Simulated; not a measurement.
**Ga_Ca in CaO (Fm-3m), charge −1**

Aim: the structure, spin and electronic states of Ga_Ca in CaO (Fm-3m) with charge −1. The model is a cell of 54 host atoms with 1 Ca taken out and 1 Ga put in.

Main program and level: unnamed code; plane-wave PAW DFT, r2SCAN; relaxation and single points of a defect supercell at fixed charge in a uniform background.

## 1. Set-up

The cell holds 54 atoms: 26 Ca, 27 O and 1 Ga. Its edges and angles: a = 10.173 Å, b = 10.173 Å, c = 10.173 Å, α = 60.0°, β = 60.0°, γ = 60.0°. It derives from CaO (space group Fm-3m). Nearest the centre at fractional (0.667, 0.667, 0.333): Ga51 at 0.00 Å, O28 at 2.40 Å, O44 at 2.40 Å, O32 at 2.40 Å, O34 at 2.40 Å, O46 at 2.40 Å, O50 at 2.40 Å, Ca21 at 3.39 Å. The cell carries charge −1.

As a file:

```xyz
54
Lattice="0.0000 7.1931 7.1931 7.1931 0.0000 7.1931 7.1931 7.1931 0.0000" Properties=species:S:1:pos:R:3 pbc="T T T"
Ca    0.0000    0.0000    0.0000
O     2.3977    2.3977    2.3977
Ca    2.3977    2.3977    0.0000
O     4.7954    4.7954    2.3977
Ca    4.7954    4.7954    0.0000
O     7.1931    7.1931    2.3977
Ca    2.3977    0.0000    2.3977
O     4.7954    2.3977    4.7954
Ca    4.7954    2.3977    2.3977
O     7.1931    4.7954    4.7954
Ca    7.1931    4.7954    2.3977
O     9.5908    7.1931    4.7954
Ca    4.7954    0.0000    4.7954
O     7.1931    2.3977    7.1931
Ca    7.1931    2.3977    4.7954
O     9.5908    4.7954    7.1931
Ca    9.5908    4.7954    4.7954
O    11.9885    7.1931    7.1931
Ca    0.0000    2.3977    2.3977
O     2.3977    4.7954    4.7954
Ca    2.3977    4.7954    2.3977
O     4.7954    7.1931    4.7954
Ca    4.7954    7.1931    2.3977
O     7.1931    9.5908    4.7954
Ca    2.3977    2.3977    4.7954
O     4.7954    4.7954    7.1931
Ca    4.7954    4.7954    4.7954
O     7.1931    7.1931    7.1931
Ca    7.1931    7.1931    4.7954
O     9.5908    9.5908    7.1931
Ca    4.7954    2.3977    7.1931
O     7.1931    4.7954    9.5908
Ca    7.1931    4.7954    7.1931
O     9.5908    7.1931    9.5908
Ca    9.5908    7.1931    7.1931
O    11.9885    9.5908    9.5908
Ca    0.0000    4.7954    4.7954
O     2.3977    7.1931    7.1931
Ca    2.3977    7.1931    4.7954
O     4.7954    9.5908    7.1931
Ca    4.7954    9.5908    4.7954
O     7.1931   11.9885    7.1931
Ca    2.3977    4.7954    7.1931
O     4.7954    7.1931    9.5908
Ca    4.7954    7.1931    7.1931
O     7.1931    9.5908    9.5908
Ca    7.1931    9.5908    7.1931
O     9.5908   11.9885    9.5908
Ca    4.7954    4.7954    9.5908
O     7.1931    7.1931   11.9885
Ga    7.1931    7.1931    9.5908
O     9.5908    9.5908   11.9885
Ca    9.5908    9.5908    9.5908
O    11.9885   11.9885   11.9885
```

The host's dielectric constants go in as inputs: 3.85 for the electrons alone, 16.67 with the ions, computed on the host (DFPT, PBEsol, on the r2SCAN cell), and a cell off the functional's own equilibrium shifts the ionic part.

The cell's shortest repeat is 10.2 Å.

## 2. Geometry, r2SCAN

Each atom starts 0.05 Å or so off its site in a random direction: a symmetric start keeps its symmetry, and would miss off-centre moves and Jahn–Teller distortions. Forces are taken at one point at (¼, ¼, ¼). The cell holds 1 electron more than the neutral one, with a uniform background that keeps it neutral on the whole.

qm1.relax/input.yaml

```yaml
crystal:
  lattice:
    - [0.0, 2.39769239, 2.39769239]
    - [2.39769239, 0.0, 2.39769239]
    - [2.39769239, 2.39769239, 0.0]
  atoms:
    - { symbol: Ca, position: [0.0, 0.0, 0.0] }
    - { symbol: O, position: [0.5, 0.5, 0.5] }
  supercell: [3, 3, 3]
  defects: [{ substitution: { at: 50, symbol: Ga } }]
total_charge: -1
basis:
  ecutwfc: 500
  xc_grid: 2
hamiltonian:
  xc: r2scan
  pseudopotentials: { kind: paw, paw: { folder: soft_1 } }
kpoints:
  mp_grid: { grid: [1, 1, 1], shift: [0.25, 0.25, 0.25] }
scf:
  occupations: { method: fixed }
  max_iter: 100
output:
  forces: true
  charged_corrections: { epsilon: 3.85, static_epsilon: 16.67 }
relax:
  f_tol: 0.02
  max_steps: 80
  random_displacement: { amplitude: 0.05, seed: 5014 }
checkpoint:
  write: "../qm1.relax.run"
  compress: false
  write_wavefunctions: true
  write_every: 100000
```

Command:

```bash
$ dft run input.yaml --threads 4 --pin off --max-ram 7536MiB --backend cpu --events-out ev --progress --plain --runs-dir out
```

Numbers of over 12 decimals in the logs are rounded to 6 here.

The program printed:

```text
[... repeated set-up lines and file paths are left out, and long positions are rounded to six places ...]
Engine: dft, aarch64-unknown-linux-gnu
Pseudopotentials: kind: paw
Pseudopotential: Ca, paw, valence charge 10, recommended cutoff 500 eV (meta_gga), soft_1/Ca.paw
Pseudopotential: O, paw, valence charge 6, recommended cutoff 500 eV (meta_gga), soft_1/O.paw
Pseudopotential: Ga, paw, valence charge 13, recommended cutoff 500 eV (meta_gga), soft_1/Ga.paw
Functional definition: r2SCAN
  parameter k0 = 0.174
  parameter k1 = 0.065
  parameter a1 = 4.9479
  exchange = r2scan_x(k0 = k0, k1 = k1, a1 = a1)
  correlation = r2scan_c
Crystal: 54 atoms, lattice volume = 744.345 Å³
Basis set: ecut = 500 eV, 18883 PW (Γ), exchange–correlation on 150×150×150 points (8 copies of the dense FFT grid, shifted against one another)
Bands: 272, of which v1, the nominal top of the filled ones, is band 218 counted from 1 (217 counted from 0)
Symmetry: 1 space group operations
k-points: 1
Non-local potential: Ca, projectors of the file, l = 0: 3, l = 1: 2, l = 2: 2
Non-local potential: O, projectors of the file, l = 0: 2, l = 1: 2, l = 2: 1
Non-local potential: Ga, projectors of the file, l = 0: 2, l = 1: 2, l = 2: 3, l = 3: 1
PAW form: soft (Blöchl's): semilocal exchange-correlation on the pseudo side does not see the compensation charge
PAW frozen core: Ca, regenerated for the run's functional (the file was generated under x = pbe(κ = 0.804, μ = 0.219515), c = pbe(β = 0.066725))
PAW frozen core: O, regenerated for the run's functional (the file was generated under x = pbe(κ = 0.804, μ = 0.219515), c = pbe(β = 0.066725))
PAW frozen core: Ga, regenerated for the run's functional (the file was generated under x = pbe(κ = 0.804, μ = 0.219515), c = pbe(β = 0.066725))
PAW one-centre angular grid: Ca, 302 points (default); XC on 160 Gauss nodes
PAW one-centre angular grid: O, 302 points (default); XC on 160 Gauss nodes
PAW one-centre angular grid: Ga, 590 points (default); XC on 160 Gauss nodes
Initial density: superposition of atomic densities (chi_scale 0.1, normalization cell, long waves kept (reshape's long-wave potential 0.14 eV rms))
Initial wavefunctions: pseudopotential atomic-orbital guess
Functional: x = r2scan, c = r2scan; τ floored in thin density (d = 2e-4 eV/Å³)
SCF iter   1: F=—  HF=-66597.948417 eV  |F-HF|=—  |Δ(HF+E_count)|=         —  Δρ=9.34e-2  dr2=6.79e1  dr2_τ=1.36e0  ethr=3.10e-3  ⟨swp⟩=8.0  Hψ=1145  notcnv=0  defer=54
preconditioner: auto → Resta (q_TF=auto, 2.496 Å⁻¹)  ε∞=3.2  [insulator: Δε(μ)=0.051 eV  Ē_g=18.045 eV  n_scr=180 (ndim 8)  ℏωp=26.7 eV  f_vac=0.000  ε∞_Penn≈3.2]
SCF iter   2: F=—  HF=-66592.435549 eV  |F-HF|=—  |Δ(HF+E_count)|=    5.51e0  Δρ=4.11e-2  dr2=1.39e1  dr2_τ=2.19e0  ethr=3.10e-3  ⟨swp⟩=5.0  Hψ=586  notcnv=0  defer=53
SCF iter   3: F=—  HF=-66591.392377 eV  |F-HF|=—  |Δ(HF+E_count)|=    1.04e0  Δρ=1.89e-2  dr2=2.83e0  dr2_τ=1.54e-1  ethr=3.10e-3  ⟨swp⟩=2.0  Hψ=390  notcnv=0  defer=49
SCF iter   4: F=—  HF=-66592.446066 eV  |F-HF|=—  |Δ(HF+E_count)|=    1.05e0  Δρ=5.14e-3  dr2=2.06e-1  dr2_τ=1.90e-2  ethr=6.49e-4  ⟨swp⟩=3.0  Hψ=306  notcnv=0  defer=50
SCF iter   5: F=—  HF=-66592.491351 eV  |F-HF|=—  |Δ(HF+E_count)|=   4.53e-2  Δρ=2.06e-3  dr2=3.59e-2  dr2_τ=2.79e-3  ethr=4.73e-5  ⟨swp⟩=2.0  Hψ=393  notcnv=0  defer=51
SCF iter   6: F=—  HF=-66592.492085 eV  |F-HF|=—  |Δ(HF+E_count)|=   7.34e-4  Δρ=1.35e-3  dr2=1.04e-2  dr2_τ=1.29e-3  ethr=8.24e-6  ⟨swp⟩=3.0  Hψ=327  notcnv=0  defer=52
SCF iter   7: F=—  HF=-66592.490190 eV  |F-HF|=—  |Δ(HF+E_count)|=   1.89e-3  Δρ=2.16e-4  dr2=3.14e-4  dr2_τ=3.35e-5  ethr=2.39e-6  ⟨swp⟩=2.0  Hψ=342  notcnv=0  defer=52
SCF iter   8: F=—  HF=-66592.491802 eV  |F-HF|=—  |Δ(HF+E_count)|=   1.61e-3  Δρ=6.81e-5  dr2=2.97e-5  dr2_τ=3.42e-6  ethr=7.19e-8  ⟨swp⟩=2.0  Hψ=366  notcnv=0  defer=51
SCF iter   9: F=—  HF=-66592.491806 eV  |F-HF|=—  |Δ(HF+E_count)|=   3.87e-6  Δρ=4.88e-5  dr2=1.50e-5  dr2_τ=1.69e-6  ethr=2.29e-9  ⟨swp⟩=6.0  Hψ=796  notcnv=0
SCF iter  10: F=-66592.491803 eV  HF=-66592.491803 eV  |F-HF|=1.24e-7  |Δ(HF+E_count)|=   2.68e-6  Δρ=7.34e-6  dr2=3.29e-7  dr2_τ=3.23e-8  ethr=2.29e-9  ⟨swp⟩=5.0  Hψ=622  notcnv=0
SCF 1 converged in 10 iterations: F = -66592.491803 eV  dr2 = 3.29e-7
  greatest PAW one-centre occupation: 0.996 electrons in one spin orbital (limit 2), on the Ga atom at site 50 (counted from 0), in its partial waves of l = 2
relax step   1: F+E_penalty+E_count = -66592.49180322 eV  Δ(F+E_penalty+E_count) = +0.000e0 eV  max|allowed force component| = 1.676e0 eV/Å  Δτ_max = 0.0000 Å  (10 SCF iters, dr2 threshold 1.00e-5 eV, accepted)
[... the SCF cycles and remarks between the steps are left out from here to the last step ...]
relax step   2: F+E_penalty+E_count = -66593.13253768 eV  Δ(F+E_penalty+E_count) = -6.407e-1 eV  max|allowed force component| = 1.108e0 eV/Å  Δτ_max = 0.1959 Å  (7 SCF iters, dr2 threshold 1.00e-4 eV, accepted)
relax step   3: F+E_penalty+E_count = -66593.78585893 eV  Δ(F+E_penalty+E_count) = -6.533e-1 eV  max|allowed force component| = 2.695e-1 eV/Å  Δτ_max = 0.0858 Å  (6 SCF iters, dr2 threshold 7.67e-5 eV, accepted)
relax step   4: F+E_penalty+E_count = -66593.84225092 eV  Δ(F+E_penalty+E_count) = -5.639e-2 eV  max|allowed force component| = 1.760e-2 eV/Å  Δτ_max = 0.0385 Å  (6 SCF iters, dr2 threshold 4.54e-6 eV, accepted)
iter 1 solved again at ethr=5.96e-10 eV; its pass at ethr=3.10e-3 eV (dr2=2.60e-6 eV) is discarded
SCF iter   1: F=—  HF=-66593.842252 eV  |F-HF|=—  |Δ(HF+E_count)|=         —  Δρ=2.28e-5  dr2=2.60e-6  dr2_τ=3.71e-7  ethr=5.96e-10  ⟨swp⟩=1.0  Hψ=664  notcnv=0  defer=48
SCF iter   2: F=—  HF=-66593.842252 eV  |F-HF|=—  |Δ(HF+E_count)|=   1.83e-7  Δρ=1.03e-5  dr2=4.64e-7  dr2_τ=1.21e-7  ethr=5.96e-10  ⟨swp⟩=2.0  Hψ=338  notcnv=0  defer=48
SCF iter   3: F=—  HF=-66593.842252 eV  |F-HF|=—  |Δ(HF+E_count)|=   1.68e-7  Δρ=5.78e-6  dr2=1.45e-7  dr2_τ=2.24e-8  ethr=2.29e-11  ⟨swp⟩=4.0  Hψ=721  notcnv=0
SCF iter   4: F=-66593.842252 eV  HF=-66593.842252 eV  |F-HF|=1.42e-8  |Δ(HF+E_count)|=   1.24e-7  Δρ=2.97e-6  dr2=4.11e-8  dr2_τ=5.10e-9  ethr=2.29e-11  ⟨swp⟩=3.0  Hψ=710  notcnv=0
SCF 5 converged in 4 iterations: F = -66593.842252 eV  dr2 = 4.11e-8
relax step   5: F+E_penalty+E_count = -66593.84225218 eV  Δ(F+E_penalty+E_count) = -1.258e-6 eV  max|allowed force component| = 1.752e-2 eV/Å  Δτ_max = 0.0000 Å  (4 SCF iters, accepted)
NSCF: frozen V_eff on 1 k-points
the band table was solved once a step of the walk had ended and its energy, with any forces and stress, was formed, with the checks that follow a solve (1239 applications of the Hamiltonian). They found nothing against the state; [...]
iter 1 solved again at ethr=9.44e-12 eV; its pass at ethr=3.10e-3 eV (dr2=4.12e-8 eV) is discarded
SCF iter   1: F=—  HF=-66593.842252 eV  |F-HF|=—  |Δ(HF+E_count)|=         —  Δρ=2.97e-6  dr2=4.12e-8  dr2_τ=5.10e-9  ethr=9.44e-12  ⟨swp⟩=1.0  Hψ=755  notcnv=0
SCF iter   2: F=-66593.842252 eV  HF=-66593.842252 eV  |F-HF|=9.55e-9  |Δ(HF+E_count)|=   1.48e-8  Δρ=1.60e-6  dr2=1.23e-8  dr2_τ=1.89e-9  ethr=9.44e-12  ⟨swp⟩=3.0  Hψ=607  notcnv=0
SCF 6 converged in 2 iterations: F = -66593.842252 eV  dr2 = 1.23e-8
NSCF: frozen V_eff on 1 k-points
the band table was solved once a step of the walk had ended and its energy, with any forces and stress, was formed, with the checks that follow a solve (876 applications of the Hamiltonian). They found nothing against the state; [...]
SCF converged after 2 iterations
Free energy (F): -66593.842252 eV
Harris-Foulkes:  -66593.842252 eV  (|F-HF|=9.55e-9)
Internal energy: -66593.842252 eV  (E = F + TS)
E sigma→0 (E₀):  -66593.842252 eV
Fermi energy:    9.467110 eV
--- Per-component energies (eV) ---
  E_band       = -2979.076344
  E_kinetic    = 11392.236101
  E_local      = -24721.052997  (includes V_loc(G=0)·N_el)
  E_nonlocal   = 3626.547368
  E_hartree    = 8629.939417
  E_xc         = -5344.413555
  E_vxc        = -7587.234131  (∫ρ·V_xc dr)
  E_paw        = -29086.783451  (= ΣΔE_a)
  E_vpaw       = -3415.318515  (= ΣTr[D̂ρ^β])
  E_aug_tail   = 0.007276  (compensation charges beyond the density's cutoff)
  E_vtau       = 465.859592  (kinetic-family band-sum trace: ∫τ·v_τ [+ j·A + Jᵃ·Aᵃ] dr)
  E_ewald      = -31083.069631
  E_core_change = -7.252780  (= ΣΔE_core)
  E_smearing   = -0.000000  (= −TS)
  E_closure    = 0.000000  (closes the sum)
  E_deformation_potential = -19.142000  (in the stress; not in F)
  Σ components = -66593.842252   (vs F -66593.842252, Δ=0.00e0)
--- Forces (eV/Å), atoms counted from 1 ---
  atom   1  Ca    -0.00009602    -0.00184713     0.01277270
  atom   2  O      0.01074619     0.00681182     0.00005769
  [... 25 atoms left out ...]
  atom  28  O      0.00264730     0.00415122    -0.01323722
  [... 3 atoms left out ...]
  atom  32  O      0.01646558    -0.01311595     0.00350845
  atom  33  Ca    -0.00106873    -0.00463755    -0.00636744
  atom  34  O      0.01251518    -0.01300829    -0.00209235
  atom  35  Ca     0.00566122    -0.00028839    -0.00456495
  [... 8 atoms left out ...]
  atom  44  O     -0.00751080     0.01373488    -0.00265609
  atom  45  Ca    -0.00604149     0.00099995    -0.00571276
  atom  46  O     -0.01161421     0.01378747     0.00016894
  [... 3 atoms left out ...]
  atom  50  O      0.00103680    -0.00224283     0.01293138
  atom  51  Ga    -0.01263572    -0.00081808     0.00395638
  [... 3 atoms left out ...]
  max |Σ_I F_I| component: 5.71e-2 eV/Å
--- Charged-cell corrections in eV (Makov–Payne, q = -1.000 e, ε = 16.670) ---
  F (periodic)     = -66593.842252  (uncorrected; the corrections below are reported, never added to it)
  E_corr1          = +0.137647  (monopole, q²α_M/2εL)
  F Makov-Payne    = -66593.704605  (F + E_corr1; no measured alignment; for a localised charge, not one spread in a band: unchecked)
  no potential alignment in this run, which stands beside a crystal: run the host's input off dft write-host-input, and read the two finished runs by dft place-levels (neither reads a slab, a wire or a sheet, whose cell leaves a vacuum)
--- Band table (eV) ---
  k-point 0: bands = ["-31.7178", "-31.6943", "-31.6679", "-31.6666", [... 264 left out ...] "15.7965", "15.8102", "15.8242", "15.8243"]
--- Relaxed structure (5 steps of the walk, 5 accepted, 0 SCFs on fresh bases) ---
  F+E_penalty+E_count = -66593.84225218 eV   max|allowed force component| = 1.752e-2 eV/Å
  atoms:
    - { symbol: Ca, position: [0.001633, 0.000383, -0.001448] }
    - { symbol: O, position: [0.167032, 0.165791, 0.166949] }
    [... 25 atoms left out ...]
    - { symbol: O, position: [0.489664, 0.488834, 0.510594] }
    [... 3 atoms left out ...]
    - { symbol: O, position: [0.489635, 0.843345, 0.155716] }
    - { symbol: Ca, position: [0.336437, 0.666014, 0.333090] }
    - { symbol: O, position: [0.489936, 0.842651, 0.510238] }
    - { symbol: Ca, position: [0.336065, 0.665769, 0.664118] }
    [... 8 atoms left out ...]
    - { symbol: O, position: [0.844831, 0.488321, 0.155109] }
    - { symbol: Ca, position: [0.667124, 0.335668, 0.332933] }
    - { symbol: O, position: [0.843908, 0.488615, 0.510661] }
    [... 3 atoms left out ...]
    - { symbol: O, position: [0.844359, 0.843394, 0.155542] }
    - { symbol: Ga, position: [0.665798, 0.666553, 0.334467] }
    [... 3 atoms left out ...]
```

It took 91 s on 4 threads of Arm Neoverse V1, shared host; peak memory 1.9 GiB; 5.7 min of CPU time.

The steps of the relaxation:

| step | energy less that of the first step (eV) | largest force component (eV/Å) |
| --- | --- | --- |
| 1 | 0.0000 | 1.6757 |
| 2 | -0.6407 | 1.1075 |
| 3 | -1.2941 | 0.2695 |
| 4 | -1.3504 | 0.0176 |
| 5 | -1.3504 | 0.0175 |

The atoms that moved most (Å, from the sites as typed, ahead of the random displacement, the mean shift of all atoms taken out):

| atom | dx | dy | dz | length |
| --- | --- | --- | --- | --- |
| O44 | -0.160 | -0.001 | 0.002 | 0.160 |
| O50 | -0.001 | -0.001 | 0.155 | 0.155 |
| O32 | 0.000 | -0.154 | 0.001 | 0.154 |
| O46 | 0.002 | 0.152 | -0.003 | 0.152 |
| O28 | 0.003 | 0.001 | -0.151 | 0.151 |
| O34 | 0.148 | 0.001 | -0.002 | 0.148 |
| Ca45 | 0.021 | 0.000 | 0.023 | 0.031 |
| Ca9 | 0.021 | -0.023 | 0.000 | 0.031 |

The largest force component ends at 0.0175 eV/Å, within the tolerance of 0.02 eV/Å. The energy fell by 1.35 eV, counted from the randomly displaced start.

Neighbours of Ga51 at the end:

| atom | distance (Å) |
| --- | --- |
| O34 | 2.531 |
| O28 | 2.545 |
| O46 | 2.549 |
| O32 | 2.553 |
| O50 | 2.556 |
| O44 | 2.572 |
| Ca35 | 3.354 |
| Ca53 | 3.354 |
| Ca21 | 3.355 |
| Ca39 | 3.357 |
| Ca33 | 3.360 |
| Ca47 | 3.361 |
| Ca15 | 3.363 |
| Ca37 | 3.366 |
| Ca45 | 3.367 |
| Ca9 | 3.369 |

(Part 1 of 2 ends here.)

[Logs are printed without paths, hosts, clocks, repeated set-up lines and the standing remarks that a program may print on its own settings, such as how far it seeks lower states.]

[Hosts, paths, dates, database ids (printed as entryN), source tags and the programs' standing remarks are cut or masked in the printed files.]

[A defect's name tells the site on which it was built; relaxed atoms can leave that site.]

[For some hosts the program warned that the k-mesh of the response run may be too coarse for force constants and the static dielectric constant; such warnings are not shown here.]
